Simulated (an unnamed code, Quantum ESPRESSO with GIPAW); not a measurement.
**31P and 11B NMR of BPO4, calculated**

Wanted: NMR shieldings and quadrupolar couplings for each site of BPO4.

Program: Quantum ESPRESSO with GIPAW 8.0dev (patched build). Level of theory: DFT, LDA, plane-wave PAW (pslibrary 1.0.0 recipes), scalar-relativistic, GIPAW; a patched development version of the program. Results are calculated unless marked as measured.

## 1. Set-up

Symmetry: I-4, No. 82, tetragonal system. Conventional cell: a = 4.332 Å, b = 4.332 Å, c = 6.640 Å, α = 90.00°, β = 90.00°, γ = 90.00°. P has 4 O at 1.53 Å nearest. Nearest to O lie 1 B at 1.45 Å and 1 P at 1.53 Å. Nearest to B lie 4 O at 1.45 Å. Farther neighbours and most contacts between anions are not listed.

The cell is an entry of the Crystallography Open Database; it need not be the form that is stable at ambient conditions.

This structure had its atoms relaxed beforehand (DFT, LDA, plane-wave PAW, default files (PAW set soft_2), scalar-relativistic, the unnamed code), starting from the database entry, since shieldings follow bond lengths closely.

## 2. Self-consistent run

GIPAW is a response on top of the ground state, so the wavefunctions come first. Their errors pass straight into the induced current, hence the tight threshold. No empty states are asked for: the response is solved without them. The mesh has a spacing of 0.35 Å⁻¹ at most. The PAW files were made with ld1.x from the pslibrary 1.0.0 recipes, with GIPAW reconstruction switched on.

scf.in

```
&control
  calculation = 'scf'
  prefix = 'x'
  outdir = './tmp/'
  pseudo_dir = './'
/
&system
  ibrav = 0
  nat = 6
  ntyp = 3
  ecutwfc = 55
  ecutrho = 330
  nbnd = 16
/
&electrons
  conv_thr = 1.0d-10
  mixing_beta = 0.7
  electron_maxstep = 100
/
ATOMIC_SPECIES
  P 30.974 P.lda-n-kjpaw_psl.1.0.0-gipaw.UPF
  O 15.999 O.lda-n-kjpaw_psl.1.0.0-gipaw.UPF
  B 10.810 B.lda-n-kjpaw_psl.1.0.0-gipaw.UPF
CELL_PARAMETERS angstrom
  -2.16600000 2.16600000 3.32000000
  2.16600000 -2.16600000 3.32000000
  2.16600000 2.16600000 -3.32000000
ATOMIC_POSITIONS crystal
  P 0.00000000 -0.00000000 0.00000000
  O 0.01174768 0.61340995 0.87925097
  O 0.86750330 0.98825232 0.60166227
  O 0.73415898 0.13249670 0.12074903
  O 0.38659005 0.26584102 0.39833773
  B 0.75000000 0.25000000 0.50000000
K_POINTS automatic
  6 6 6 0 0 0
```

The run is started by

```console
$ mpirun -np 2 pw.x -nk 2 -in scf.in > scf.out
```

What it wrote:

```text
using ibrav=0 with symmetry is DISCOURAGED, use correct ibrav instead

     bravais-lattice index     =            0
     lattice parameter (alat)  =       8.5364  a.u.
     unit-cell volume          =     420.4473 (a.u.)^3
     number of atoms/cell      =            6
     number of atomic types    =            3
     number of electrons       =        32.00
     number of Kohn-Sham states=           16
     kinetic-energy cutoff     =      55.0000  Ry
     charge density cutoff     =     330.0000  Ry
     scf convergence threshold =      1.0E-10
     mixing beta               =       0.7000
     number of iterations used =            8  plain     mixing
     Exchange-correlation= SLA-PZ-NOGX-NOGC
                           (   1   1   0   0   0   0   0)
[...]
P                 5.00    30.97400     P ( 1.00)
     O                 6.00    15.99900     O ( 1.00)
     B                 3.00    10.81000     B ( 1.00)

      4 Sym. Ops. (no inversion) found
[...]
number of k points=    36
[...]
Dense  grid:    42585 G-vectors     FFT dimensions: (  50,  50,  50)

     Smooth grid:    23181 G-vectors     FFT dimensions: (  45,  45,  45)

     Check: negative core charge=   -0.000004

     Initial potential from superposition of free atoms

     starting charge      31.9996, renormalised to      32.0000
     Starting wfcs are   24 randomized atomic wfcs

     Self-consistent Calculation

     iteration #  1     ecut=    55.00 Ry     beta= 0.70
     Davidson diagonalization with overlap
     ethr =  1.00E-02,  avg # of iterations =  2.0

     total energy              =    -226.67710669 Ry
     estimated scf accuracy    <       1.49579124 Ry

     iteration #  2     ecut=    55.00 Ry     beta= 0.70
     Davidson diagonalization with overlap
     ethr =  4.67E-03,  avg # of iterations =  6.0

     total energy              =    -227.49318664 Ry
     estimated scf accuracy    <       0.77201657 Ry

     iteration #  3     ecut=    55.00 Ry     beta= 0.70
     Davidson diagonalization with overlap
     ethr =  2.41E-03,  avg # of iterations =  2.0

     total energy              =    -227.45683796 Ry
     estimated scf accuracy    <       0.17620710 Ry

[...]
total energy              =    -227.60906049 Ry
[...]
iteration # 36     ecut=    55.00 Ry     beta= 0.70
     Davidson diagonalization with overlap
     ethr =  5.78E-13,  avg # of iterations =  1.8

     total energy              =    -227.60906049 Ry
     estimated scf accuracy    <          1.1E-10 Ry

     iteration # 37     ecut=    55.00 Ry     beta= 0.70
     Davidson diagonalization with overlap
     ethr =  3.55E-13,  avg # of iterations =  3.3

     End of self-consistent calculation
     [one-electron energies left out]

!    total energy              =    -227.60906049 Ry
     total all-electron energy =     -1330.186399 Ry
     estimated scf accuracy    <          2.6E-11 Ry

     The total energy is the sum of the following terms:
     one-electron contribution =     -66.32350003 Ry
     hartree contribution      =      51.40798103 Ry
     xc contribution           =     -37.41159104 Ry
     ewald contribution        =     -95.83564158 Ry
     one-center paw contrib.   =     -79.44630886 Ry

     convergence has been achieved in  37 iterations
[...]
JOB DONE.
```

The job ended after 2.1 min (2 MPI ranks of Arm Neoverse V2, shared host; peak memory 0.3 GiB; 4.1 min of CPU time).

It converged in 37 cycles to an estimated accuracy of 3e-11 Ry, on 36 irreducible k-points.

## 3. GIPAW: job nmr

A uniform field breaks periodicity, so gipaw.x applies it as a wave of small q and takes the limit. It solves for the first-order states, builds the induced current and gets the field at each nucleus by Biot–Savart; the PAW spheres add what the smooth waves miss near the nuclei. pawproj makes the reconstruction use the PAW data sets' own projectors.

nmr.in

```
&inputgipaw
  job = 'nmr'
  prefix = 'x'
  tmp_dir = './tmp/'
  restart_mode = 'from_scratch'
  verbosity = 'low'
  q_gipaw = 0.01
  spline_ps = .true.
  conv_threshold = 1.0d-14
  use_nmr_macroscopic_shape = .true.
  pawproj(1) = .true.
  pawproj(2) = .true.
  pawproj(3) = .true.
/
```

The run is started by

```console
$ mpirun -np 2 gipaw.x -nk 2 -in nmr.in > nmr.out
```

What it wrote:

```text
[banner, memory and clock lines left out]
[a note of our patched build left out]

     Parallelizing q-star over 1 images

     IMPORTANT: XC functional enforced from input :
     Exchange-correlation= PZ
                           (   1   1   0   0   0   0   0)
     Any further DFT definition will be discarded
     Please, verify this is what you really want

     Check: negative core charge=   -0.000004
[...]
alpha_pv=     42.1477 eV

     spline_ps is .false., expect some extrapolation errors

     q-space interpolation up to    66.00 Rydberg

     GIPAW job: nmr
     NMR macroscopic correction: yes
             0.6667          0.0000          0.0000
             0.0000          0.6667          0.0000
             0.0000          0.0000          0.6667
[...]
Computing the magnetic susceptibility     isolve=0    ethr=  0.1000E-13
     Starting from scratch
     k-point #    1 of    18      pool #  1    cpu time:       1.3
[...]
End of magnetic susceptibility calculation

     f-sum rule (1st term):
           -30.0761          0.0005         -0.0000
            -0.0005        -30.0761         -0.0000
             0.0000         -0.0000        -30.0748

     f-sum rule (2nd term):
            -0.7983         -0.0005         -0.0000
             0.0005         -0.7983         -0.0000
            -0.0000         -0.0000         -0.7997

     f-sum rule (should be   -30.8729):
           -30.8744          0.0000         -0.0000
            -0.0000        -30.8744         -0.0000
             0.0000         -0.0000        -30.8745

[... susceptibilities left out ...]
     Contributions to the NMR chemical shifts: -------------------------------

     Macroscopic shape contribution in ppm:                    8.65
             8.6496          0.0815         -0.0000
            -0.0815          8.6496          0.0000
            -0.0000         -0.0000          8.6479

     Core contribution in ppm:

     Atom  1  P   pos: (  0.000000  0.000000  0.000000)  core sigma:         906.61
     Atom  2  O   pos: (  0.710092  0.133103 -0.186749)  core sigma:         269.57
     Atom  3  O   pos: (  0.346393  0.230596  0.921710)  core sigma:         269.57
     Atom  4  O   pos: ( -0.230596  0.346393  0.548212)  core sigma:         269.57
     Atom  5  O   pos: (  0.133103  0.248900  0.186749)  core sigma:         269.57
     Atom  6  B   pos: (  0.000000  0.479496  0.367481)  core sigma:         163.91

     Bare contribution in ppm:

     Atom  1  P   pos: (  0.000000  0.000000  0.000000)  bare sigma:         -41.80
[...]
Atom  2  O   pos: (  0.710092  0.133103 -0.186749)  bare sigma:          44.11
[...]
Atom  3  O   pos: (  0.346393  0.230596  0.921710)  bare sigma:          44.11
[...]
Atom  4  O   pos: ( -0.230596  0.346393  0.548212)  bare sigma:          44.11
[...]
Atom  5  O   pos: (  0.133103  0.248900  0.186749)  bare sigma:          44.11
[...]
Atom  6  B   pos: (  0.000000  0.479496  0.367481)  bare sigma:         -45.17
[...]
Diamagnetic contribution in ppm:

     Atom  1  P   pos: (  0.000000  0.000000  0.000000)  dia sigma:          -1.88
[...]
Atom  2  O   pos: (  0.710092  0.133103 -0.186749)  dia sigma:          19.18
[...]
Atom  3  O   pos: (  0.346393  0.230596  0.921710)  dia sigma:          19.18
[...]
Atom  4  O   pos: ( -0.230596  0.346393  0.548212)  dia sigma:          19.18
[...]
Atom  5  O   pos: (  0.133103  0.248900  0.186749)  dia sigma:          19.18
[...]
Atom  6  B   pos: (  0.000000  0.479496  0.367481)  dia sigma:           2.99
[...]
Paramagnetic contribution in ppm:

     Atom  1  P   pos: (  0.000000  0.000000  0.000000)  para sigma:        -585.43
[...]
Atom  2  O   pos: (  0.710092  0.133103 -0.186749)  para sigma:          30.85
[...]
Atom  3  O   pos: (  0.346393  0.230596  0.921710)  para sigma:          30.85
[...]
Atom  4  O   pos: ( -0.230596  0.346393  0.548212)  para sigma:          30.85
[...]
Atom  5  O   pos: (  0.133103  0.248900  0.186749)  para sigma:          30.85
[...]
Atom  6  B   pos: (  0.000000  0.479496  0.367481)  para sigma:         -29.49
[...]
Paramagnetic US occ-occ contribution in ppm:

     Atom  1  P   pos: (  0.000000  0.000000  0.000000)  para_oo sigma:          -5.84
[...]
Atom  2  O   pos: (  0.710092  0.133103 -0.186749)  para_oo sigma:          -3.19
[...]
Atom  3  O   pos: (  0.346393  0.230596  0.921710)  para_oo sigma:          -3.19
[...]
Atom  4  O   pos: ( -0.230596  0.346393  0.548212)  para_oo sigma:          -3.19
[...]
Atom  5  O   pos: (  0.133103  0.248900  0.186749)  para_oo sigma:          -3.19
[...]
Atom  6  B   pos: (  0.000000  0.479496  0.367481)  para_oo sigma:          -0.17
[...]
Paramagnetic US L_R Q_R contribution in ppm:

     Atom  1  P   pos: (  0.000000  0.000000  0.000000)  para_lq sigma:          24.80
[...]
Atom  2  O   pos: (  0.710092  0.133103 -0.186749)  para_lq sigma:        -202.53
[...]
Atom  3  O   pos: (  0.346393  0.230596  0.921710)  para_lq sigma:        -202.53
[...]
Atom  4  O   pos: ( -0.230596  0.346393  0.548212)  para_lq sigma:        -202.53
[...]
Atom  5  O   pos: (  0.133103  0.248900  0.186749)  para_lq sigma:        -202.53
[...]
Atom  6  B   pos: (  0.000000  0.479496  0.367481)  para_lq sigma:          -3.42
[...]
Total NMR chemical shifts in ppm: ---------------------------------------
     (adopting the Simpson convention for anisotropy and asymmetry)-----------

     Atom  1  P   pos: (  0.000000  0.000000  0.000000)  Total sigma:         305.11
           300.6459        -40.8131         -0.0000
            40.8131        300.6459         -0.0000
            -0.0000         -0.0000        314.0382

     P       1    anisotropy:     13.39    eta:    0.0000
[...]
Atom  2  O   pos: (  0.710092  0.133103 -0.186749)  Total sigma:         166.63
           185.1205        -13.0424         28.9788
           -16.9057        145.1638        -17.2649
            22.9581        -16.0025        169.6069

     O       2    anisotropy:     67.66    eta:    0.3296
[...]
Atom  3  O   pos: (  0.346393  0.230596  0.921710)  Total sigma:         166.63
[... its tensor is left out ...]
     Atom  4  O   pos: ( -0.230596  0.346393  0.548212)  Total sigma:         166.63
[... its tensor is left out ...]
     Atom  5  O   pos: (  0.133103  0.248900  0.186749)  Total sigma:         166.63
[... its tensor is left out ...]
     Atom  6  B   pos: (  0.000000  0.479496  0.367481)  Total sigma:          97.31
            96.3061          4.7500         -0.0000
            -4.7500         96.3061          0.0000
            -0.0000          0.0000         99.3323

     B       6    anisotropy:      3.03    eta:    0.0000
[...]
```

Run time: 11 min. Hardware: 2 MPI ranks; peak memory 0.24 GiB; 21 min of CPU time.

The f-sum rule is met to 0.0016 of 30.9 (0.005 %). Converged shieldings require that this miss be small, but a small miss does not prove them.

From the symmetric part of each tensor, with principal values σ11 ≤ σ22 ≤ σ33: σ_iso is their mean, the span is σ33 − σ11 and the skew 3(σ_iso − σ22)/span. (gipaw.x prints an anisotropy in another convention.)

```csv
site,atom no.,atoms in cell,σ_iso (ppm),span (ppm),skew
P,1,1,296.5,13.4,1.00
O,2,4,158.0,75.1,0.60
B,6,1,88.7,3.0,1.00
```

The printed totals hold a macroscopic shape term of 8.6 ppm, which is taken off the shieldings here and below (some reference lines add a sphere's term back, as they say). It is the term of a spherical sample, from the valence susceptibility, a rough estimate, since the susceptibility converges slowly and lacks part of the PAW terms. Differences within the crystal don't depend on it, but shieldings of different compounds can't be compared to better than a few ppm without it.

An axis of order three or more runs through P and B, so two principal values coincide and the skew is ±1. In this run the largest span is that of O (site symmetry 1), with principal values 128.0, 142.9 and 203.1 ppm.

How the isotropic values are made up (ppm). The core part is that of the free atom's core; bare is the current of the smooth valence states; the last two are what the PAW spheres add to the diamagnetic and the paramagnetic current:

```csv
site,core,bare,"reconstruction, dia","reconstruction, para"
P,906.6,-41.8,-1.9,-566.5
O,269.6,44.1,19.2,-174.9
B,163.9,-45.2,3.0,-33.1
```

[end of part 1 of 2]

[Banner, clock, file and message-heading lines were taken out of the pw.x and gipaw.x logs.]

[Logs are printed without paths, hosts, clocks, repeated set-up lines and the standing remarks that a program may print on its own settings, such as how far it seeks lower states.]

[Hosts, paths, dates, database ids (printed as entryN), source tags and the programs' standing remarks are cut or masked in the printed files.]

[Where no reference line passes its bar on scatter, no shift is given, so a measured shift of this compound may stand uncompared.]
